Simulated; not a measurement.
## Charge state −1 of Te_O in RbIO3 (R3m)

One charge state (−1) of a substitutional impurity in RbIO3 (R3m), run in a cell of 60 host atoms with 1 O taken out and 1 Te put in.

Calculated with an electronic-structure code; plane-wave PAW DFT, PBEsol; relaxation and single points of a defect supercell at fixed charge in a uniform background.

## 1. The starting structure

The cell holds 60 atoms: 12 Rb, 12 I, 35 O and 1 Te. Cell: a = 10.058 Å, b = 10.058 Å, c = 12.619 Å, α = 71.7°, β = 71.7°, γ = 65.8°. It derives from RbIO3 (space group R3m). Nearest the centre at fractional (0.520, 0.372, 0.666): Te59 at 0.00 Å, I41 at 1.83 Å, I40 at 2.67 Å, O53 at 2.80 Å, O44 at 2.80 Å, Rb5 at 3.04 Å, Rb32 at 3.18 Å, Rb34 at 3.18 Å. The cell carries charge −1.

Known beforehand: the electronic dielectric constant, (4.11, 4.11, 3.51), and the static one, (9.15, 9.15, 7.48), from a response run on this crystal (DFPT, PBEsol) at that run's own cell.

The cell's shortest repeat is 10.1 Å.

Spin is on, and the cell's moment is fixed at 1 μB.

## 2. Geometry, PBEsol

Each atom starts 0.05 Å or so off its site in a random direction. Forces are taken at one point at (¼, ¼, ¼). The cell holds 1 electron more than the neutral one, with a uniform background that keeps it neutral on the whole. The electron count is odd, so at least one spin is unpaired; this run locks the moment at 1 μB.

File qm1_M1.relax/input.yaml:

```yaml
crystal:
  lattice:
    - [-3.1548727, 5.46439986, 7.83265126]
    - [6.3097454, 5.0e-08, 7.8326513]
    - [6.3097454, 10.92879962, -7.0e-08]
  atoms:
    - { symbol: Rb, position: [0.2571769, 0.2571769, 0.37141155] }
    - { symbol: Rb, position: [0.2571769, 0.59051023, 0.03807822] }
    - { symbol: Rb, position: [0.2571769, 0.92384356, 0.20474488] }
    - { symbol: Rb, position: [0.7571769, 0.09051023, 0.28807822] }
    - { symbol: Rb, position: [0.7571769, 0.42384356, 0.45474488] }
    - { symbol: Rb, position: [0.7571769, 0.7571769, 0.12141155] }
    - { symbol: I, position: [0.00137521, 0.00137521, 0.49931239] }
    - { symbol: I, position: [0.00137521, 0.33470854, 0.16597906] }
    - { symbol: I, position: [0.00137521, 0.66804188, 0.33264573] }
    - { symbol: I, position: [0.50137521, 0.16804188, 0.08264573] }
    - { symbol: I, position: [0.50137521, 0.50137521, 0.24931239] }
    - { symbol: I, position: [0.50137521, 0.83470854, 0.41597906] }
    - { symbol: O, position: [0.29807874, 0.26011985, 0.11045035] }
    - { symbol: O, position: [0.29807874, 0.59345319, 0.27711702] }
    - { symbol: O, position: [0.29807874, 0.92678652, 0.44378368] }
    - { symbol: O, position: [0.79807874, 0.09345319, 0.02711702] }
    - { symbol: O, position: [0.79807874, 0.42678652, 0.19378368] }
    - { symbol: O, position: [0.79807874, 0.76011985, 0.36045035] }
    - { symbol: O, position: [0.01960958, 0.20525569, 0.3045491] }
    - { symbol: O, position: [0.01960958, 0.53858902, 0.47121577] }
    - { symbol: O, position: [0.01960958, 0.87192235, 0.13788244] }
    - { symbol: O, position: [0.51960958, 0.03858902, 0.22121577] }
    - { symbol: O, position: [0.51960958, 0.37192235, 0.38788244] }
    - { symbol: O, position: [0.51960958, 0.70525569, 0.0545491] }
    - { symbol: O, position: [0.01960958, 0.20525569, 0.08301827] }
    - { symbol: O, position: [0.01960958, 0.53858902, 0.24968493] }
    - { symbol: O, position: [0.01960958, 0.87192235, 0.4163516] }
    - { symbol: O, position: [0.51960958, 0.03858902, -0.00031507] }
    - { symbol: O, position: [0.51960958, 0.37192235, 0.1663516] }
    - { symbol: O, position: [0.51960958, 0.70525569, 0.33301827] }
    - { symbol: Rb, position: [0.2571769, 0.2571769, 0.87141155] }
    - { symbol: Rb, position: [0.2571769, 0.59051023, 0.53807822] }
    - { symbol: Rb, position: [0.2571769, 0.92384356, 0.70474488] }
    - { symbol: Rb, position: [0.7571769, 0.09051023, 0.78807822] }
    - { symbol: Rb, position: [0.7571769, 0.42384356, 0.95474488] }
    - { symbol: Rb, position: [0.7571769, 0.7571769, 0.62141155] }
    - { symbol: I, position: [0.00137521, 0.00137521, 0.99931239] }
    - { symbol: I, position: [0.00137521, 0.33470854, 0.66597906] }
    - { symbol: I, position: [0.00137521, 0.66804188, 0.83264573] }
    - { symbol: I, position: [0.50137521, 0.16804188, 0.58264573] }
    - { symbol: I, position: [0.50137521, 0.50137521, 0.74931239] }
    - { symbol: I, position: [0.50137521, 0.83470854, 0.91597906] }
    - { symbol: O, position: [0.29807874, 0.26011985, 0.61045035] }
    - { symbol: O, position: [0.29807874, 0.59345319, 0.77711702] }
    - { symbol: O, position: [0.29807874, 0.92678652, 0.94378368] }
    - { symbol: O, position: [0.79807874, 0.09345319, 0.52711702] }
    - { symbol: O, position: [0.79807874, 0.42678652, 0.69378368] }
    - { symbol: O, position: [0.79807874, 0.76011985, 0.86045035] }
    - { symbol: O, position: [0.01960958, 0.20525569, 0.8045491] }
    - { symbol: O, position: [0.01960958, 0.53858902, 0.97121577] }
    - { symbol: O, position: [0.01960958, 0.87192235, 0.63788244] }
    - { symbol: O, position: [0.51960958, 0.03858902, 0.72121577] }
    - { symbol: O, position: [0.51960958, 0.37192235, 0.88788244] }
    - { symbol: O, position: [0.51960958, 0.70525569, 0.5545491] }
    - { symbol: O, position: [0.01960958, 0.20525569, 0.58301827] }
    - { symbol: O, position: [0.01960958, 0.53858902, 0.74968493] }
    - { symbol: O, position: [0.01960958, 0.87192235, 0.9163516] }
    - { symbol: O, position: [0.51960958, 0.03858902, 0.49968493] }
    - { symbol: Te, position: [0.51960958, 0.37192235, 0.6663516] }
    - { symbol: O, position: [0.51960958, 0.70525569, 0.83301827] }
  host:
    repeats: [1, 1, 2]
    atoms:
      - { symbol: Rb, position: [0.2571769, 0.2571769, 0.7428231] }
      - { symbol: Rb, position: [0.2571769, 0.59051023, 0.07615644] }
      # ... 28 more atoms of the perfect host
total_charge: -1
basis:
  ecutwfc: 420
  xc_grid: 2
hamiltonian:
  xc: pbesol
kpoints:
  mp_grid: { grid: [1, 1, 1], shift: [0.25, 0.25, 0.25] }
magnetization:
  spin_polarized: true
  initial_magnetization: 1
  spin_locking: { lock_magnetization: hard }
scf:
  occupations: { method: fixed }
  max_iter: 80
output:
  forces: true
  charged_corrections:
    epsilon: [4.11, 4.11, 3.51]
    static_epsilon: [9.15, 9.15, 7.48]
    defect_position: [0.51961, 0.371922, 0.666352]
relax:
  f_tol: 0.02
  max_steps: 80
  random_displacement: { amplitude: 0.05, seed: 3313 }
checkpoint:
  write: "../qm1_M1.relax.run"
  compress: false
  write_wavefunctions: true
  write_every: 100000
```

The run is started by

```console
$ dft run input.yaml --threads 4 --pin off --max-ram 7536MiB --backend cpu --events-out ev --progress --plain --runs-dir out
```

Numbers of over 12 decimals in the logs are rounded to 6 here.

Log:

```text
[... repeated set-up lines and file paths are left out, and long positions are rounded to six places ...]
Engine: dft, x86_64-unknown-linux-gnu
Pseudopotentials: kind: paw
Pseudopotential: Rb, paw, valence charge 9, recommended cutoff 420 eV (normal), Rb.paw
Pseudopotential: I, paw, valence charge 17, recommended cutoff 420 eV (normal), I.paw
Pseudopotential: O, paw, valence charge 6, recommended cutoff 420 eV (normal), O.paw
Pseudopotential: Te, paw, valence charge 16, recommended cutoff 420 eV (normal), Te.paw
Functional definition: PBEsol
  exchange = pbesol_x
  correlation = pbesol_c
Crystal: 60 atoms, lattice volume = 1080.247 Å³
Basis set: ecut = 420 eV, 21113 PW (Γ), exchange–correlation on 144×144×180 points (8 copies of the dense FFT grid, shifted against one another)
Bands: 330, of which v1, the nominal top of the filled ones, is band 270 counted from 1 (269 counted from 0)
Symmetry: 1 space group operations
k-points: 1
Non-local potential: Rb, projectors of the file, l = 0: 3, l = 1: 2, l = 2: 2
Non-local potential: I, projectors of the file, l = 0: 2, l = 1: 2, l = 2: 2, l = 3: 2
Non-local potential: O, projectors of the file, l = 0: 2, l = 1: 2, l = 2: 1
Non-local potential: Te, projectors of the file, l = 0: 2, l = 1: 2, l = 2: 2, l = 3: 2
PAW form: soft (Blöchl's): semilocal exchange-correlation on the pseudo side does not see the compensation charge
PAW frozen core: Rb, regenerated for the run's functional, and the local potential with it (the file was generated under x = pbe(κ = 0.804, μ = 0.219515), c = pbe(β = 0.066725))
PAW frozen core: I, regenerated for the run's functional, and the local potential with it (the file was generated under x = pbe(κ = 0.804, μ = 0.219515), c = pbe(β = 0.066725))
PAW frozen core: O, regenerated for the run's functional, and the local potential with it (the file was generated under x = pbe(κ = 0.804, μ = 0.219515), c = pbe(β = 0.066725))
PAW frozen core: Te, regenerated for the run's functional, and the local potential with it (the file was generated under x = pbe(κ = 0.804, μ = 0.219515), c = pbe(β = 0.066725))
PAW one-centre angular grid: Rb, 110 points (default); XC on 64 Gauss nodes
PAW one-centre angular grid: I, 590 points (default); XC on 64 Gauss nodes
PAW one-centre angular grid: O, 110 points (default); XC on 64 Gauss nodes
PAW one-centre angular grid: Te, 590 points (default); XC on 64 Gauss nodes
Initial density: superposition of atomic densities (chi_scale 0.1, normalization cell, long waves kept (reshape's long-wave potential 0.46 eV rms))
Starting moments: Σ|m| = 1 μB on 60 of 60 sites
Initial wavefunctions: pseudopotential atomic-orbital guess
Functional: x = pbesol(κ = 0.804, μ = 0.123457), c = pbesol(β = 0.046)
SCF iter   1: F=—  HF=-154320.081517 eV  |F-HF|=—  |Δ(HF+E_count)|=         —  Δρ=3.64e-2 (↑3.64e-2 ↓3.64e-2)  dr2=1.35e2  dr2_m=8.14e-2  M=1.000 μB ∫|m|=1.056 μB  β_m=0.30  ethr=3.10e-3  ⟨swp⟩=8.0  Hψ=2370  notcnv=0  defer=116
preconditioner: auto → Resta (q_TF=auto, 2.430 Å⁻¹)  ε∞=3.6  [insulator: Δε(μ)=0.485 eV  Ē_g=13.553 eV  n_scr=258 (ndim 8)  ℏωp=22.1 eV  f_vac=0.013  ε∞_Penn≈3.6]
spin=Collinear: Resta preconditioning applied to the charge; magnetization (m = ρ↑ − ρ↓) channel mixes plain (no charge-response kernel on spin).
SCF iter   2: F=—  HF=-154292.052498 eV  |F-HF|=—  |Δ(HF+E_count)|=    2.80e1  Δρ=2.44e-2 (↑2.42e-2 ↓2.44e-2)  dr2=6.06e1  dr2_m=3.24e-2  M=1.000 μB ∫|m|=1.047 μB  β_m=0.56  ethr=3.10e-3  ⟨swp⟩=4.0  Hψ=1289  notcnv=0  defer=115
SCF iter   3: F=—  HF=-154268.648405 eV  |F-HF|=—  |Δ(HF+E_count)|=    2.34e1  Δρ=8.79e-3 (↑8.79e-3 ↓7.85e-3)  dr2=4.24e0  dr2_m=5.59e-2  M=1.000 μB ∫|m|=1.079 μB  β_m=0.58  ethr=3.10e-3  ⟨swp⟩=5.5  Hψ=1663  notcnv=0  defer=115
SCF iter   4: F=—  HF=-154267.452385 eV  |F-HF|=—  |Δ(HF+E_count)|=    1.20e0  Δρ=3.90e-3 (↑3.90e-3 ↓3.61e-3)  dr2=8.20e-1  dr2_m=1.20e-2  M=1.000 μB ∫|m|=1.057 μB  β_m=0.70  ethr=7.88e-4  ⟨swp⟩=4.0  Hψ=936  notcnv=0  defer=117
SCF iter   5: F=—  HF=-154267.314207 eV  |F-HF|=—  |Δ(HF+E_count)|=   1.38e-1  Δρ=2.68e-3 (↑2.68e-3 ↓2.66e-3)  dr2=3.34e-1  dr2_m=4.82e-4  M=1.000 μB ∫|m|=1.052 μB  β_m=0.64  ethr=1.52e-4  ⟨swp⟩=5.0  Hψ=1066  notcnv=0  defer=117
SCF iter   6: F=—  HF=-154267.259835 eV  |F-HF|=—  |Δ(HF+E_count)|=   5.44e-2  Δρ=1.11e-3 (↑1.11e-3 ↓1.10e-3)  dr2=5.42e-2  dr2_m=2.10e-4  M=1.000 μB ∫|m|=1.055 μB  β_m=0.63  ethr=6.20e-5  ⟨swp⟩=4.0  Hψ=909  notcnv=0  defer=117
SCF iter   7: F=—  HF=-154267.253925 eV  |F-HF|=—  |Δ(HF+E_count)|=   5.91e-3  Δρ=3.14e-4 (↑3.14e-4 ↓3.10e-4)  dr2=4.48e-3  dr2_m=1.81e-5  M=1.000 μB ∫|m|=1.056 μB  β_m=0.66  ethr=1.01e-5  ⟨swp⟩=4.0  Hψ=900  notcnv=0  defer=117
SCF iter   8: F=—  HF=-154267.254114 eV  |F-HF|=—  |Δ(HF+E_count)|=   1.89e-4  Δρ=1.62e-4 (↑1.62e-4 ↓1.61e-4)  dr2=1.05e-3  dr2_m=3.41e-6  M=1.000 μB ∫|m|=1.056 μB  β_m=0.64  ethr=8.31e-7  ⟨swp⟩=2.5  Hψ=1077  notcnv=0  defer=117
SCF iter   9: F=—  HF=-154267.254274 eV  |F-HF|=—  |Δ(HF+E_count)|=   1.60e-4  Δρ=7.25e-5 (↑7.25e-5 ↓6.94e-5)  dr2=1.85e-4  dr2_m=1.24e-6  M=1.000 μB ∫|m|=1.056 μB  β_m=0.62  ethr=1.96e-7  ⟨swp⟩=2.5  Hψ=949  notcnv=0  defer=117
SCF iter  10: F=—  HF=-154267.254328 eV  |F-HF|=—  |Δ(HF+E_count)|=   5.39e-5  Δρ=2.56e-5 (↑2.56e-5 ↓2.53e-5)  dr2=2.31e-5  dr2_m=1.18e-7  M=1.000 μB ∫|m|=1.056 μB  β_m=0.61  ethr=3.44e-8  ⟨swp⟩=2.0  Hψ=967  notcnv=0  defer=117
SCF iter  11: F=-154267.254340 eV  HF=-154267.254339 eV  |F-HF|=1.13e-6  |Δ(HF+E_count)|=   1.09e-5  Δρ=1.01e-5 (↑1.01e-5 ↓9.77e-6)  dr2=3.93e-6  dr2_m=3.01e-8  M=1.000 μB ∫|m|=1.056 μB  ethr=1.86e-9  ⟨swp⟩=4.5  Hψ=1913  notcnv=0
SCF 1 converged in 11 iterations: F = -154267.254340 eV  dr2 = 3.93e-6
  greatest PAW one-centre occupation: 1.003 electrons in one spin orbital (limit 2), on the Te atom at site 58 (counted from 0), in its partial waves of l = 2
relax step   1: F+E_penalty+E_count = -154267.25434009 eV  Δ(F+E_penalty+E_count) = +0.000e0 eV  max|allowed force component| = 3.272e1 eV/Å  Δτ_max = 0.0000 Å  (11 SCF iters, dr2 threshold 1.00e-5 eV, accepted)
[... the SCF cycles and remarks between the steps are left out from here to the last step ...]
relax step   2: F+E_penalty+E_count = -154276.07415073 eV  Δ(F+E_penalty+E_count) = -8.820e0 eV  max|allowed force component| = 5.655e0 eV/Å  Δτ_max = 0.1950 Å  (7 SCF iters, dr2 threshold 1.00e-4 eV, accepted)
relax step   3: F+E_penalty+E_count = -154278.91430668 eV  Δ(F+E_penalty+E_count) = -2.840e0 eV  max|allowed force component| = 2.778e0 eV/Å  Δτ_max = 0.1950 Å  (7 SCF iters, dr2 threshold 1.00e-4 eV, accepted)
[...]
relax step  11: F+E_penalty+E_count = -154280.49428805 eV  Δ(F+E_penalty+E_count) = +2.095e-2 eV  max|allowed force component| = 2.811e-1 eV/Å  Δτ_max = 0.1000 Å  (8 SCF iters, dr2 threshold 1.82e-6 eV, rejected (line search))
relax step  12: F+E_penalty+E_count = -154280.52073592 eV  Δ(F+E_penalty+E_count) = -5.499e-3 eV  max|allowed force component| = 6.534e-2 eV/Å  Δτ_max = 0.0332 Å  (10 SCF iters, accepted)
relax step  13: F+E_penalty+E_count = -154280.52180048 eV  Δ(F+E_penalty+E_count) = -1.065e-3 eV  max|allowed force component| = 2.465e-2 eV/Å  Δτ_max = 0.0121 Å  (7 SCF iters, dr2 threshold 4.62e-7 eV, accepted)
relax step  14: F+E_penalty+E_count = -154280.52095561 eV  Δ(F+E_penalty+E_count) = +8.449e-4 eV  max|allowed force component| = 5.004e-2 eV/Å  Δτ_max = 0.0181 Å  (8 SCF iters, rejected (line search))
SCF iter   1: F=—  HF=-154280.524156 eV  |F-HF|=—  |Δ(HF+E_count)|=         —  Δρ=4.82e-4 (↑4.82e-4 ↓4.80e-4)  dr2=6.73e-3  dr2_m=2.04e-5  M=1.000 μB ∫|m|=1.066 μB  β_m=0.30  ethr=1.12e-5  ⟨swp⟩=6.0  Hψ=1344  notcnv=0  defer=117
SCF iter   2: F=—  HF=-154280.523217 eV  |F-HF|=—  |Δ(HF+E_count)|=   9.39e-4  Δρ=3.26e-4 (↑3.26e-4 ↓3.24e-4)  dr2=2.49e-3  dr2_m=1.13e-5  M=1.000 μB ∫|m|=1.066 μB  β_m=0.50  ethr=1.25e-6  ⟨swp⟩=1.5  Hψ=721  notcnv=0  defer=117
SCF iter   3: F=—  HF=-154280.522724 eV  |F-HF|=—  |Δ(HF+E_count)|=   4.93e-4  Δρ=1.15e-4 (↑1.15e-4 ↓1.14e-4)  dr2=4.69e-4  dr2_m=1.46e-6  M=1.000 μB ∫|m|=1.066 μB  β_m=0.50  ethr=4.61e-7  ⟨swp⟩=2.5  Hψ=966  notcnv=0  defer=117
SCF iter   4: F=—  HF=-154280.522644 eV  |F-HF|=—  |Δ(HF+E_count)|=   8.02e-5  Δρ=3.04e-5 (↑3.00e-5 ↓3.04e-5)  dr2=3.69e-5  dr2_m=1.60e-7  M=1.000 μB ∫|m|=1.066 μB  β_m=0.63  ethr=8.70e-8  ⟨swp⟩=2.0  Hψ=832  notcnv=0  defer=117
SCF iter   5: F=—  HF=-154280.522090 eV  |F-HF|=—  |Δ(HF+E_count)|=   5.54e-4  Δρ=1.66e-5 (↑1.66e-5 ↓1.65e-5)  dr2=1.12e-5  dr2_m=1.05e-8  M=1.000 μB ∫|m|=1.066 μB  β_m=0.59  ethr=6.85e-9  ⟨swp⟩=2.0  Hψ=966  notcnv=0  defer=117
SCF iter   6: F=—  HF=-154280.522089 eV  |F-HF|=—  |Δ(HF+E_count)|=   6.17e-7  Δρ=6.11e-6 (↑6.05e-6 ↓6.11e-6)  dr2=1.23e-6  dr2_m=2.94e-9  M=1.000 μB ∫|m|=1.066 μB  β_m=0.66  ethr=2.08e-9  ⟨swp⟩=2.0  Hψ=910  notcnv=0  defer=117
SCF iter   7: F=—  HF=-154280.522090 eV  |F-HF|=—  |Δ(HF+E_count)|=   4.44e-7  Δρ=3.38e-6 (↑3.38e-6 ↓3.35e-6)  dr2=4.32e-7  dr2_m=4.86e-10  M=1.000 μB ∫|m|=1.066 μB  β_m=0.64  ethr=2.29e-10  ⟨swp⟩=2.0  Hψ=964  notcnv=0  defer=117
SCF iter   8: F=-154280.522090 eV  HF=-154280.522090 eV  |F-HF|=1.28e-9  |Δ(HF+E_count)|=   7.36e-8  Δρ=1.13e-6 (↑1.08e-6 ↓1.13e-6)  dr2=5.09e-8  dr2_m=7.53e-11  M=1.000 μB ∫|m|=1.066 μB  ethr=1.86e-11  ⟨swp⟩=2.0  Hψ=2051  notcnv=0
SCF 15 converged in 8 iterations: F = -154280.522090 eV  dr2 = 5.09e-8
relax step  15: F+E_penalty+E_count = -154280.52208999 eV  Δ(F+E_penalty+E_count) = -2.895e-4 eV  max|allowed force component| = 7.827e-3 eV/Å  Δτ_max = 0.0047 Å  (8 SCF iters, accepted)
NSCF: frozen V_eff on 1 k-points
the band table was solved once a step of the walk had ended and its energy, with any forces and stress, was formed, with the checks that follow a solve (3012 applications of the Hamiltonian). They found nothing against the state; [...]
SCF converged after 8 iterations
Stability checked in part: among states of this total moment the steps that led to this state did not find it unstable. No probe was made; neither looks for a lower state of another moment (fixed_total_moment; see scf.lower_state_search)
Magnetization: 1.0000 μB (270.0000 up, 269.0000 down)
Absolute magnetization: 1.0693 μB (∫|ρ↑−ρ↓|, with the PAW one-centre terms)
Spin contamination: 0.0009 ħ² per cell (⟨S²⟩ above its minimum at these occupations)
Per-site moments (μB) at R_I (Å): [(0.000363213, 1.161631), (8.043588684033232e-5, 1.206044), (0.000153952, 1.206023), [... 57 left out ...]
Free energy (F): -154280.522090 eV
Harris-Foulkes:  -154280.522090 eV  (|F-HF|=1.28e-9)
Internal energy: -154280.522090 eV  (E = F + TS)
E sigma→0 (E₀):  -154280.522090 eV
Fermi energy:    8.167143 (↑ 8.167143, ↓ 6.830516) eV
--- Per-component energies (eV) ---
  E_band       = -6010.138674
  E_kinetic    = 10926.046013
  E_local      = -46749.369368  (includes V_loc(G=0)·N_el)
  E_nonlocal   = 2406.728512
  E_hartree    = 20515.893223
  E_xc         = -5774.605183
  E_vxc        = -6583.895991  (∫ρ·V_xc dr)
  E_paw        = -97558.915418  (= ΣΔE_a)
  E_vpaw       = -7041.517904  (= ΣTr[D̂ρ^β])
  E_aug_tail   = 0.085489  (compensation charges beyond the density's cutoff)
  E_ewald      = -38054.425003
  E_core_change = 8.039646  (= ΣΔE_core)
  E_smearing   = -0.000000  (= −TS)
  E_closure    = -0.000000  (closes the sum)
  E_deformation_potential = -14.054523  (in the stress; not in F)
  Σ components = -154280.522090   (vs F -154280.522090, Δ=0.00e0)
--- Forces (eV/Å), atoms counted from 1 ---
  atom   1  Rb    -0.00091130    -0.00103047     0.00007020
  atom   2  Rb     0.00016021    -0.00036972    -0.00086341
  [... 2 atoms left out ...]
  atom   5  Rb    -0.00077183    -0.00021210     0.00135666
  [... 26 atoms left out ...]
  atom  32  Rb     0.00083041    -0.00007589     0.00129416
  [... 1 atom left out ...]
  atom  34  Rb    -0.00003607     0.00240246    -0.00045871
  [... 5 atoms left out ...]
  atom  40  I     -0.00141756     0.00116552     0.00333495
  atom  41  I      0.00770307    -0.00360653     0.00753493
  [... 1 atom left out ...]
  atom  43  O     -0.00185383     0.00293189     0.00038840
  atom  44  O     -0.00399193     0.00162615     0.00247330
  [... 7 atoms left out ...]
  atom  52  O     -0.00073271    -0.00157115    -0.00070697
  atom  53  O     -0.00038061     0.00076682    -0.00156579
  [... 5 atoms left out ...]
  atom  59  Te     0.00111349    -0.00066931    -0.00635382
  [... 1 atom left out ...]
  max |Σ_I F_I| component: 4.00e-5 eV/Å
--- Charged-cell corrections in eV (Makov–Payne, q = -1.000 e, ε = [9.150, 9.150, 7.480]) ---
  F (periodic)     = -154280.522090  (uncorrected; the corrections below are reported, never added to it)
  E_corr1          = +0.232761  (monopole, q²α_M/2ε̄L, of the cell on which ε is isotropic)
  F Makov-Payne    = -154280.289329  (F + E_corr1; no measured alignment; for a localised charge, not one spread in a band: unchecked)
  no potential alignment in this run, which stands beside a crystal: run the host's input off dft write-host-input, and read the two finished runs by dft place-levels (neither reads a slab, a wire or a sheet, whose cell leaves a vacuum)
--- Band table (eV) ---
  k-point 0 ↑: bands = ["-41.0652", "-41.0615", "-41.0520", "-41.0510", [... 322 left out ...] "14.5723", "14.5841", "14.6384", "14.6952"]
  k-point 0 ↓: bands = ["-41.0643", "-41.0607", "-41.0512", "-41.0503", [... 322 left out ...] "14.5794", "14.5907", "14.6463", "14.7029"]
--- Relaxed structure (15 steps of the walk, 12 accepted, 0 SCFs on fresh bases) ---
  F+E_penalty+E_count = -154280.52208999 eV   max|allowed force component| = 7.827e-3 eV/Å
  atoms:
    - { symbol: Rb, position: [0.260957, 0.252137, 0.359606] }
    - { symbol: Rb, position: [0.258627, 0.600253, 0.044616] }
    [... 2 atoms left out ...]
    - { symbol: Rb, position: [0.769562, 0.430602, 0.441362] }
    [... 26 atoms left out ...]
    - { symbol: Rb, position: [0.247924, 0.603970, 0.524094] }
    [... 1 atom left out ...]
    - { symbol: Rb, position: [0.788821, 0.072398, 0.794743] }
    [... 5 atoms left out ...]
    - { symbol: I, position: [0.493028, 0.130733, 0.565005] }
    - { symbol: I, position: [0.496994, 0.534921, 0.770933] }
    [... 1 atom left out ...]
    - { symbol: O, position: [0.287523, 0.214126, 0.583747] }
    - { symbol: O, position: [0.290109, 0.626039, 0.801370] }
    [... 7 atoms left out ...]
    - { symbol: O, position: [0.511012, -0.020270, 0.694220] }
    - { symbol: O, position: [0.520770, 0.405092, 0.911711] }
    [... 5 atoms left out ...]
    - { symbol: Te, position: [0.511282, 0.331112, 0.666024] }
    [... 1 atom left out ...]
```

Elapsed: 3.7 min, on 4 threads of Intel Xeon 6975P-C (Granite Rapids), shared host; peak memory 4 GiB.

[end of part 1 of 2]

[Logs are printed without paths, hosts, clocks, repeated set-up lines and the standing remarks that a program may print on its own settings, such as how far it seeks lower states.]

[Hosts, paths, dates, database ids (printed as entryN), source tags and the programs' standing remarks are cut or masked in the printed files.]

[A defect's name tells the site on which it was built; relaxed atoms can leave that site.]

[For some hosts the program warned that the k-mesh of the response run may be too coarse for force constants and the static dielectric constant; such warnings are not shown here.]
